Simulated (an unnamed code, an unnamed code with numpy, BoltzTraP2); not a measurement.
# BAs: deformation potentials from strained cells, part 2 of 2

Aim: how do the band edges of BAs move and split under small strains? The cell was relaxed beforehand at this level; its volume lies 2.0 % over that of the starting entry.

unnamed code; DFT PBE, scalar-relativistic, plane waves, PAW.

So far. Step 6 (Strained cell: along z, +0.5 %): At this level the gap is 1.18 eV on the k-mesh of the self-consistent run, which can miss the band edges. Step 7 (Strained cell: along z, -0.5 %): The run ends at a pressure of 0.66 GPa.

**9. Strained cell: shear along [111], -0.5 %**

The same strain reversed: the difference of the two runs gives the linear term.

The cell differs from the one that the last finished run ended in (a 3.418 → 3.384 Å, b 3.418 → 3.384 Å, c 3.418 → 3.384 Å, α 59.3 → 60.7°, β 59.3 → 60.7°, γ 59.3 → 60.7°).

input.yaml

```yaml
crystal:
  lattice:
    - [-0.0240464429, 2.3926210712, 2.3926210712]
    - [2.3926210712, -0.0240464429, 2.3926210712]
    - [2.3926210712, 2.3926210712, -0.0240464429]
  atoms:
    - { symbol: B, position: [0.0, 0.0, 0.0] }
    - { symbol: As, position: [0.75, 0.75, 0.75] }
kpoints:
  mp_grid: { grid: [8, 8, 8] }
hamiltonian:
  xc: pbe
scf:
  occupations: { method: gaussian, width: 0.01 }
  n_extra_bands: 8
output:
  forces: true
  stress: true
  eigenvalues: true
  eigenstates:
    kpoints:
      - [0.0, 0.397960104, 0.397960104]
      - [0.397960104, 0.0, 0.397960104]
      - [0.397960104, 0.397960104, 0.0]
      - [0.0, 0.0, 0.0]
  write_potential: true
  volumetric_format: npy
relax:
  adjacent_minimum: "off"
  f_tol: 0.002
  max_steps: 30
```

On the command line:

```console
dft run input.yaml --threads 2 --pin off --max-ram 5120MiB --backend cpu --events-out ev --progress --plain --runs-dir out
```

Numbers of over 12 decimals in the logs are rounded to 6 here.

Log:

```text
[...]
Crystal: 2 atoms, lattice volume = 27.807 Å³
Basis set: ecut = 420 eV, 537 PW (Γ), exchange–correlation on 48×48×48 points (8 copies of the dense FFT grid, shifted against one another)
Bands: 17, of which v1, the nominal top of the filled ones, is band 9 counted from 1 (8 counted from 0)
Symmetry: 6 space group operations
[...]
k-point 64: bands = [... 5 lower, -1.5109, 2.1866, 8.9251, 8.9251, 13.1856, 15.4976, 15.4976, 19.5693, ... 4 higher]
--- Relaxed structure (3 steps of the walk, 3 accepted, 0 SCFs on fresh bases) ---
  F+E_penalty+E_count = -5012.09902908 eV   max|allowed force component| = 1.090e-4 eV/Å
  atoms:
    - { symbol: B, position: [0.000443181, 0.000443181, 0.000443181] }
    - { symbol: As, position: [0.749557, 0.749557, 0.749557] }
[key lines of the parts left out:]
SCF converged after 6 iterations
Free energy (F): -5012.099029 eV
Fermi energy:    11.448993 eV
P = ⅓ Tr σ = 0.0297 GPa (0.297 kbar)
```

It took 1.5 s on 2 threads of AMD EPYC 9R45, shared host; peak memory 0.4 GiB.

From the run's Fermi level; bands 1 to 9 are filled. Levels at the listed points:

```csv
k1,k2,k3,band 7 (eV),band 8 (eV),band 9 (eV),band 10 (eV),band 11 (eV),band 12 (eV)
0,0.398,0.398,-7.846,-4.475,-4.327,0.5546,1.668,9.545
0.398,0,0.398,-7.846,-4.475,-4.327,0.5546,1.668,9.545
0.398,0.398,0,-7.846,-4.475,-4.327,0.5546,1.668,9.545
0,0,0,-0.6777,-0.6777,-0.5688,2.54,2.54,2.723
```

The relaxation ends 0.2 meV an atom lower, with a largest force component of 1.1e-4 eV/Å.

**10. Deformation potentials**

Levels of different cells share no zero. Differences between bands need none; single edges are taken against the potential at the nuclei and a deep semicore band.

This step: DFT PBE, scalar-relativistic, plane waves, PAW (unnamed code with numpy post-processing).

This step gave:

- bulk modulus: 131.6 GPa
- conduction volume potential: -0.277 eV, from the deepest semicore band
- valence volume potential: -1.262 eV, from the deepest semicore band
- C11: 267 GPa
- C12: 63.8 GPa
- C44: 144.9 GPa
- shear deformation potential b: -3.197 eV (Bir-Pikus, valence band at Γ)
- shear deformation potential d: -4.268 eV (Bir-Pikus, valence band at Γ)
- Ξu of the Δ valleys: 12.83 eV, Herring-Vogt Xi_u of that conduction valley
- effective acoustic potentials: 8.16, 6.88 eV, electrons and holes, as the scattering model takes them: the volume part, with a shear part where a uniaxial potential or b and d were obtained; below cubic symmetry the r.m.s. over the strain directions that were run, each counted once
- volume deformation potential of the gap: 0.985 eV, dE_gap/dlnV
- pressure coefficient of the gap: -7.5 meV/GPa

Central differences at +-0.005; hydro per unit volume strain; trig: xy = yz = xz; mean over a degenerate set; potential at the nuclei: smooth potential under a Gaussian of 0.2 Å, mean over atoms; neither reference gives absolute potentials. Deformation, by row:

```csv
strain,band,point,kx (Å⁻¹),ky (Å⁻¹),kz (Å⁻¹),"dE/d(strain), from the electrostatic potential at the nuclei (eV)",the same from the deepest semicore band (eV),lowest branch less the mean (eV),highest branch less the mean (eV)
hydro,conduction,Γ-X 0.80,1.04,0,0,1.622,-0.277,-,-
hydro,valence,Γ,0,0,0,0.637,-1.262,0,0
zz,conduction,Γ-X 0.80,1.04,0,0,-2.657,-4.552,-,-
zz,conduction,Γ-X 0.80,0,0,1.04,10.17,8.279,-,-
zz,valence,Γ,0,0,0,0.637,-1.258,-6.393,3.197
trig,conduction,Γ-X 0.80,1.04,0,0,0.043,0.05,-,-
trig,valence,Γ,0,0,0,-0.003,0.004,-14.79,7.392
```

One per cent more volume, by uniform scaling, moves the gap of 1.20 eV by +10 meV.

**11. What came out**

- bulk modulus: 131.6 GPa
- conduction volume potential: -0.277 eV, from the deepest semicore band
- valence volume potential: -1.262 eV, from the deepest semicore band
- C11: 267 GPa
- C12: 63.8 GPa
- C44: 144.9 GPa
- shear deformation potential b: -3.197 eV (Bir-Pikus, valence band at Γ)
- shear deformation potential d: -4.268 eV (Bir-Pikus, valence band at Γ)
- Ξu of the Δ valleys: 12.83 eV, Herring-Vogt Xi_u of that conduction valley
- effective acoustic potentials: 8.16, 6.88 eV, electrons and holes, as the scattering model takes them: the volume part, with a shear part where a uniaxial potential or b and d were obtained; below cubic symmetry the r.m.s. over the strain directions that were run, each counted once
- volume deformation potential of the gap: 0.985 eV, dE_gap/dlnV
- pressure coefficient of the gap: -7.5 meV/GPa

The gap changes by 0.98 eV per unit of uniform volume strain, and by -8 meV per GPa of hydrostatic pressure. Uniform shrinking of the cell narrows the gap. A stretch along a cube axis splits the equivalent conduction valleys, which repopulates them and changes the conductivity mass. Differences between bands need no reference. Shifts of a single edge depend on the reference, and neither one used here is absolute. Spin–orbit coupling is left out, which can shift and split bands of the heavier elements.

Computed beside measured:

```
                 quantity  measured              PBE
   lattice constant a (Å)    4.7741   4.809 (+0.7 %)
band gap (least gap) (eV)      1.82  1.20 (-0.62 eV)
```

Measured values from arxiv:1906.04101 (2019) and arxiv:1911.11281 (2019).

**Verdict.** The lattice constant a is off by +0.7 %: fair agreement. The band gap is off by -0.62 eV: a clear miss. Local and semilocal functionals usually give gaps below the measured ones. An optical gap can lie under the band gap by the exciton's binding. Zero-point and thermal motion shift the measured gap. The grades are ours: good and fair within 0.7 and 1.5 % for the lattice constant a. Zero-point motion and thermal expansion (measured at up to 100 K) are not in the computed lattice constants. As a rule both would widen the computed cell, so the excess over experiment is if anything larger than shown.

[Launcher and loader lines and one remark on files are left out of these logs.]

[Logs are printed without paths, hosts, clocks, repeated set-up lines and the standing remarks that a program may print on its own settings, such as how far it seeks lower states.]

[Hosts, paths, dates, database ids (printed as entryN), source tags and the programs' standing remarks are cut or masked in the printed files.]
